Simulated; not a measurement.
CdS (Hawleyite), computed twice by G0W0.

```xyz
2
Lattice="0.0000 2.9165 2.9165 2.9165 0.0000 2.9165 2.9165 2.9165 0.0000" Properties=species:S:1:pos:R:3 pbc="T T T"
Cd    0.0000    0.0000    0.0000
S     1.4583    1.4583    1.4583
```

The cell and positions come from the Crystallography Open Database and are kept as given unless a step says otherwise.

The first (start PBE, 4×4×4 mesh, 52 empty bands, screening to 60 eV, PAW set soft_1 files; 1 × NVIDIA H100 80GB HBM3 (shared by 6 runs) with 3 threads of AMD EPYC 7R13 (Zen 3), shared host) gave, on its mesh: starting gap 1.13 eV, G0W0 gap 1.73 eV, RPA ε∞ (mean) 10.80, 12 s.

The second gave: starting gap 1.13 eV, G0W0 gap 1.81 eV, RPA ε∞ (mean) 10.75, 12 s.

**Question.** What was changed in the input? Choose among start, files, mesh, bands and cutoff, frequency model or another key.

Changed: empty bands from 52 to 148 and screening cutoff (eV) from 60 to 120. The starting gap stayed, which rules out the functional and points to the GW step. Other changes could give like numbers; this is the one that was made.

Limits: not at the basis limit; no spin-orbit coupling; coarse k mesh.

[Paths, hosts, dates, memory and timing lines, banners, echoed tables and standing remarks are left out of the program output.]

[Logs are printed without paths, hosts, clocks, repeated set-up lines and the standing remarks that a program may print on its own settings, such as how far it seeks lower states.]

[Runs of the session that timed out or met a known fault of the program may be left out.]

[Cells called generated may have been cut or substituted from an entry of the Crystallography Open Database or the Materials Project.]

[Hosts, paths, dates, database ids (printed as entryN), source tags and the programs' standing remarks are cut or masked in the printed files.]
